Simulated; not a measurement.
# KZnF3 (Pm-3m): V_K, q = 0, part 3 of 3

One charge state (0) of a vacancy in KZnF3 (Pm-3m), run in a cell of 40 host atoms with 1 K taken out.

Plane-wave PAW DFT, PBEsol; relaxation and single points of a defect supercell.

So far. Step 2 (Relaxation, PBEsol): After 60 cycles the residual stands at 0.87, against 0.57 at cycle 31 and a least value of 0.096. The cap of 60 cycles in the input ended the loop.

**4. Single point on the relaxed structure**

Level of this step: plane-wave PAW DFT, PBEsol; single point of a neutral defect supercell on the structure relaxed with PBEsol.

Defect states can disperse in a cell of this size, so the energy is taken again at a 2×2×2 shifted mesh, on the relaxed structure. This run also reports how far each state near the gap is spread, and the spin density at the nuclei.

The sampling is now a 2×2×2 shifted mesh.

q0_M1.point/input.yaml reads:

```yaml
crystal:
  checkpoint: "../q0_M1.relax_smeared.run"
  host: checkpoint
basis:
  ecutwfc: 420
  xc_grid: 2
hamiltonian:
  xc: pbesol
kpoints:
  mp_grid: { grid: [2, 2, 2], shift: [0.5, 0.5, 0.5] }
magnetization:
  spin_polarized: true
  initial_magnetization: 1
  spin_locking: { lock_magnetization: hard }
scf:
  occupations: { method: fermi_dirac, width: 0.01 }
  max_iter: 60
output:
  forces: true
  eigenvalues: true
  charged_corrections:
    epsilon: 2.43
    static_epsilon: 9.94
    defect_position: [0.5, 0.5, 0.5]
  eigenstates: { localisation: true }
  populations: true
  efg: {}
checkpoint:
  read: "../q0_M1.relax_smeared.run"
  write: "../q0_M1.point.run"
  compress: false
  write_wavefunctions: false
  write_every: 100000
```

On the command line:

```console
$ dft run input.yaml --threads 2 --pin off --max-ram 3768MiB --backend cpu --events-out ev --progress --plain --runs-dir out
```

Numbers of over 12 decimals in the logs are rounded to 6 here.

What it wrote:

```text
[...]
crystal.checkpoint: the structure is that of <dir>, a `relax` run, at its step 4: its result, under pbesol at a charge of 0 e; 39 atoms read, 0 with a starting moment; crystal.structure_sha256 for this input is
[...]
Crystal: 39 atoms, lattice volume = 532.195 Å³
Basis set: ecut = 420 eV, 10395 PW (Γ), exchange–correlation on 120×120×120 points (8 copies of the dense FFT grid, shifted against one another)
Bands: 203, of which v1, the nominal top of the filled ones, is band 164 counted from 1 (163 counted from 0)
Symmetry: 1 space group operations
[...]
k-points: 4 of 8 (time reversal used)
[...]
Stability of the state it starts from, as read at its close in the collinear treatment: not read negative (Ritz values of 1 − χ₀K, real part plus size of imaginary part, from 1.0 to 2.1, by its mixing steps under no symmetry); [...]
Starting moments: Σ|m| = 1 μB on 39 of 39 sites; this step starts from the density that it was given
[...]
SCF iter  15: F=-56099.441721 eV  HF=-56099.441721 eV  |F-HF|=5.67e-8  |Δ(HF+E_count)|=   3.05e-9  Δρ=3.45e-6 (↑7.34e-7 ↓3.45e-6)  dr2=8.09e-8  dr2_m=1.22e-8  M=1.000 μB ∫|m|=1.082 μB  ethr=3.06e-11  ⟨swp⟩=3.0  Hψ=3773  notcnv=0
SCF 1 converged in 15 iterations: F = -56099.441721 eV  dr2 = 8.09e-8
[...]
SCF converged after 15 iterations
[...]
Magnetization: 1.0000 μB (164.0000 up, 163.0000 down)
Absolute magnetization: 1.0830 μB (∫|ρ↑−ρ↓|, with the PAW one-centre terms)
[...]
Per-site moments (μB) at R_I (Å): [(-0.000292504, 1.174276), (0.049740, 0.828359), (0.027396, 0.844426), [... 36 left out ...]
Free energy (F): -56099.441721 eV
[...]
Internal energy: -56099.422698 eV  (E = F + TS)
E sigma→0 (E₀):  -56099.432210 eV
Entropy (-TS):   -0.019023 eV (-0.488 meV/atom)
Fermi energy:    2.967801 (↑ 5.440497, ↓ 2.967801) eV
[...]
--- Forces (eV/Å), atoms counted from 1 ---
  atom   1  K     -0.00226442    -0.00020978     0.00533626
  atom   2  Zn     0.01172976     0.01062091     0.01344785
  [... 7 atoms left out ...]
  atom  10  F     -0.01199793    -0.01481958    -0.00018643
  [... 3 atoms left out ...]
  atom  14  F     -0.01656838    -0.00186942    -0.01797800
  [... 4 atoms left out ...]
  atom  19  F     -0.01005725    -0.00078857     0.01394944
  atom  20  F     -0.01073689     0.01028638    -0.00751923
  [... 2 atoms left out ...]
  atom  23  F      0.00036413    -0.01684173    -0.01874366
  [... 6 atoms left out ...]
  atom  30  F      0.01625929    -0.01701840    -0.00069084
  [... 2 atoms left out ...]
  atom  33  F     -0.00258934     0.01285332    -0.01480646
  atom  34  F      0.01335486     0.00411575    -0.01033917
  [... 2 atoms left out ...]
  atom  37  F      0.00059672     0.00971420     0.01746226
  [... 1 atom left out ...]
  atom  39  F      0.00966020     0.01279486    -0.00277505
  max |Σ_I F_I| component: 2.61e-5 eV/Å
--- PAW observables at the nuclei: V_zz in 10²¹ V/m², potentials from the cell's mean, atoms counted from 1 ---
  [... 18 lines on atoms farther from the defect left out ...]
  atom  10  F  V_zz =   +12.570226   η = 0.0949   by run symmetry: allowed
            electrostatic potential = -736.381759 V   contact ρ = 3109.470986 e/Å³   contact ρ_s (e/Å³): all electrons +0.011370, valence +0.059874
  [... 6 lines on atoms farther from the defect left out ...]
  atom  14  F  V_zz =   +12.583637   η = 0.0957   by run symmetry: allowed
[...]
atom  19  F  V_zz =   +12.559403   η = 0.0948   by run symmetry: allowed
[...]
atom  20  F  V_zz =   +12.548793   η = 0.0938   by run symmetry: allowed
[...]
atom  23  F  V_zz =   +12.600052   η = 0.0957   by run symmetry: allowed
[...]
atom  30  F  V_zz =   +12.569832   η = 0.0959   by run symmetry: allowed
[...]
atom  33  F  V_zz =   +12.591664   η = 0.0957   by run symmetry: allowed
[...]
atom  34  F  V_zz =   +12.561748   η = 0.0951   by run symmetry: allowed
[...]
atom  37  F  V_zz =   +12.592340   η = 0.0958   by run symmetry: allowed
[...]
atom  39  F  V_zz =   +12.537150   η = 0.0945   by run symmetry: allowed
[...]
--- Band table (eV; the first three rows and the last of 8) ---
[...]
[... further k-points left out ...]
--- Löwdin populations: 39 sites ---
  site symbol       q [e]    m [muB]
     0      K      8.1985    -0.0006
     1     Zn     10.4079     0.0427
  [... 7 atoms left out ...]
     9      F      7.7011     0.0272
  [... 3 atoms left out ...]
    13      F      7.7010     0.0274
  [... 4 atoms left out ...]
    18      F      7.7012     0.0271
    19      F      7.7011     0.0271
  [... 2 atoms left out ...]
    22      F      7.7009     0.0276
  [... 6 atoms left out ...]
    29      F      7.7011     0.0272
  [... 2 atoms left out ...]
    32      F      7.7010     0.0274
    33      F      7.7011     0.0272
  [... 2 atoms left out ...]
    36      F      7.7010     0.0275
  [... 1 atom left out ...]
    38      F      7.7013     0.0269
  spilling = 0.004711 (of n_electrons = 327.000000)
```

It took 2.5 min on 2 threads of Arm Neoverse V2, shared host; peak memory 1.7 GiB.

Under PBEsol at a 2×2×2 shifted mesh the largest force component on this structure is 0.02 eV/Å.

States next to the filling edge at the first k-point, on the run's own zero (eigenstates.tsv). The participation number counts the atoms that a state is spread over, of 39; bands count from 0.

| spin | band | energy (eV) | occupation | participation | largest share on | share |
| --- | --- | --- | --- | --- | --- | --- |
| down | 158 | 2.184 | 1.00 | 24.4 | Zn17 | 0.06 |
| down | 159 | 2.930 | 0.98 | 25.6 | Zn22 | 0.05 |
| down | 160 | 2.931 | 0.98 | 25.6 | Zn12 | 0.05 |
| down | 161 | 2.945 | 0.91 | 18.2 | Zn22 | 0.07 |
| down | 162 | 2.965 | 0.57 | 21.1 | Zn2 | 0.08 |
| down | 163 | 2.965 | 0.57 | 21.1 | Zn36 | 0.08 |
| down | 164 | 8.014 | 0.00 | 30.1 | Zn2 | 0.05 |
| down | 165 | 9.619 | 0.00 | 20.6 | Zn12 | 0.09 |
| down | 166 | 9.622 | 0.00 | 21.1 | Zn17 | 0.11 |
| down | 167 | 9.648 | 0.00 | 18.8 | Zn2 | 0.13 |
| down | 168 | 10.733 | 0.00 | 20.0 | Zn2 | 0.12 |
| up | 158 | 2.108 | 1.00 | 24.6 | Zn17 | 0.06 |
| up | 159 | 2.836 | 1.00 | 27.6 | Zn27 | 0.05 |
| up | 160 | 2.837 | 1.00 | 27.6 | Zn12 | 0.05 |
| up | 161 | 2.852 | 1.00 | 18.3 | Zn27 | 0.07 |
| up | 162 | 2.871 | 1.00 | 19.6 | Zn36 | 0.08 |
| up | 163 | 2.871 | 1.00 | 19.5 | Zn36 | 0.08 |
| up | 164 | 8.002 | 0.00 | 30.1 | Zn2 | 0.05 |
| up | 165 | 9.595 | 0.00 | 20.4 | Zn12 | 0.09 |
| up | 166 | 9.599 | 0.00 | 21.0 | Zn17 | 0.12 |
| up | 167 | 9.625 | 0.00 | 18.7 | Zn2 | 0.13 |
| up | 168 | 10.706 | 0.00 | 19.9 | Zn2 | 0.12 |

Löwdin populations of the atoms near the centre, and their excess over far atoms of the same element, which can also hold differences between inequivalent host sites (the log counts sites from 0):

| atom | distance from the centre (Å) | electrons | excess |
| --- | --- | --- | --- |
| F33 | 2.94 | 7.701 | 0.001 |
| F37 | 2.94 | 7.701 | 0.001 |
| F14 | 2.94 | 7.701 | 0.001 |
| F23 | 2.95 | 7.701 | 0.001 |
| F20 | 2.95 | 7.701 | 0.001 |
| F19 | 2.95 | 7.701 | 0.001 |
| F34 | 2.95 | 7.701 | 0.001 |
| F39 | 2.95 | 7.701 | 0.002 |

The largest moments in the atoms' spheres: Zn22 0.05, Zn2 0.05, Zn17 0.05, Zn12 0.05, Zn36 0.05, Zn32 0.05 μB.

Contact couplings A = (2/3) μ0 ge μB gN μN ρs / (2S h), for each element's most abundant magnetic isotope:

| atom | isotope | distance from the centre (Å) | contact spin density (e/Å³) | A (MHz) |
| --- | --- | --- | --- | --- |
| Zn2 | 67Zn | 3.47 | -0.275 | -11.4 |
| Zn22 | 67Zn | 3.48 | -0.274 | -11.4 |
| Zn12 | 67Zn | 3.47 | -0.273 | -11.3 |
| Zn17 | 67Zn | 3.47 | -0.273 | -11.3 |
| Zn32 | 67Zn | 3.47 | -0.272 | -11.3 |
| Zn36 | 67Zn | 3.47 | -0.272 | -11.3 |
| Zn7 | 67Zn | 3.48 | -0.272 | -11.3 |
| Zn27 | 67Zn | 3.48 | -0.271 | -11.3 |
| F23 | 19F | 2.95 | 0.0117 | 7.3 |
| F37 | 19F | 2.94 | 0.0116 | 7.2 |

From the caveats of place-levels on the PBEsol run of this state at a 2×2×2 shifted mesh, each cut to its opening words:

- charge 0 (1 μB): a band-filling correction moves a carrier to the host's band edge, which changes its energy by -0.290 eV
- charge 0 (1 μB): its alignment with the host at atomic sites is doubtful: the mean over the far sites moves by -0.1336 eV from their farther parts to their nearer, more than [...]

**5. Results**

```json
{
 "charge": "0",
 "total moment": "1.00 μB, locked in the input",
 "energy gained in the first finished relaxation of this state as set up": "0.38 eV, from the randomly displaced start",
 "largest displacement from the ideal sites": "0.09 Å",
 "atoms nearest to the centre": "F 2.94, F 2.94, F 2.94, F 2.95, F 2.95, F 2.95, F 2.95, F 2.95, F 2.96, F 2.96, F 2.96, F 2.96 Å",
 "states at the filling edge": "filled in part",
 "largest moment in an atom's sphere": "0.05 μB on Zn22; 7 others come within a tenth of that"
}
```

What this shows: At charge 0 the cell relaxes by 0.38 eV from its start (a figure that depends in part on that start) in its first finished relaxation; after the last one (PBEsol) atoms stand up to 0.09 Å from the ideal sites. place-levels (PBEsol) holds charge 0 at 1 μB, and puts (+1/0) at 0.00 eV (with band filling) and (0/−1) at 0.00 eV (with band filling) above the valence top, with a gap of 3.71 eV. The energy fell by 0.379 eV from the randomly displaced start; against the sites as typed, F20 ends farthest off, by 0.09 Å, once the mean shift is taken out. Under PBEsol at a 2×2×2 shifted mesh, some levels at the filling edge are filled in part, under a smearing of 0.01 eV. Under PBEsol at a 2×2×2 shifted mesh, the place-levels run that reads this state adds a band-filling term of -0.29 eV, which it does where it finds carriers beyond a band edge of the host. Under PBEsol the spin or a carrier reads as spread out; as far as it is, those hyperfine couplings shrink as the cell grows and aren't those of a centre alone. Fixed occupations did not converge here, and a width of 0.01 eV did. Keep in mind: the images are only 8.1 Å apart; PBEsol makes the gap too small and tends to spread out bound carriers.

[Logs are printed without paths, hosts, clocks, repeated set-up lines and the standing remarks that a program may print on its own settings, such as how far it seeks lower states.]

[Hosts, paths, dates, database ids (printed as entryN), source tags and the programs' standing remarks are cut or masked in the printed files.]

[A defect's name tells the site on which it was built; relaxed atoms can leave that site.]

[For some hosts the program warned that the k-mesh of the response run may be too coarse for force constants and the static dielectric constant; such warnings are not shown here.]
